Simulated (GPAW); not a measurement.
Entries from a set of simulations; values are calculated unless marked as measured.

## Optical response of BN (Qingsongite)

The structure is cubic, space group F-43m (No. 216). Conventional cell: a = 3.615 Å, b = 3.615 Å, c = 3.615 Å, α = 90.00°, β = 90.00°, γ = 90.00°. Nearest to N lie 4 B at 1.57 Å. Nearest to B lie 4 N at 1.57 Å. Farther neighbours and most contacts between anions are not listed.

```yaml
method: DFT, LDA, plane-wave PAW (GPAW data sets), scalar-relativistic, RPA, optical limit (and 1 further level or step)
program: GPAW 26.7.0
settings_of_one_run: response mesh 16×16×16, line width 0.15 eV, local field cutoff 50 eV, cutoff 500 eV, RPA kernel
cost: 2 runs, 20 s in all on 1 thread of Arm Neoverse V1, shared host (the runs of this entry)
notes: Excitons and phonon-assisted transitions are missing; LDA gaps are as a rule too small, which pulls the onset down and ε∞ up.
electronic_dielectric_constant_eps_infinity_mean_over_x_y_and_z_by_symmetry_where_fewer_were_run_rpa: 4.58
main_peak_of_im_epsilon_first_axis: 11.8 eV
```

At this level (LDA, RPA) BN has ε∞ = 4.58 and n = 2.14 at 1550 nm, and Im ε peaks at 11.8 eV. On the mesh the gap is 4.29 eV and the least direct gap 8.66 eV, so on this mesh the band edges lie at different points.

[Machine, clock and banner lines and Python warnings are left out of the logs.]

[Logs are printed without paths, hosts, clocks, repeated set-up lines and the standing remarks that a program may print on its own settings, such as how far it seeks lower states.]

[Hosts, paths, dates, database ids (printed as entryN), source tags and the programs' standing remarks are cut or masked in the printed files.]
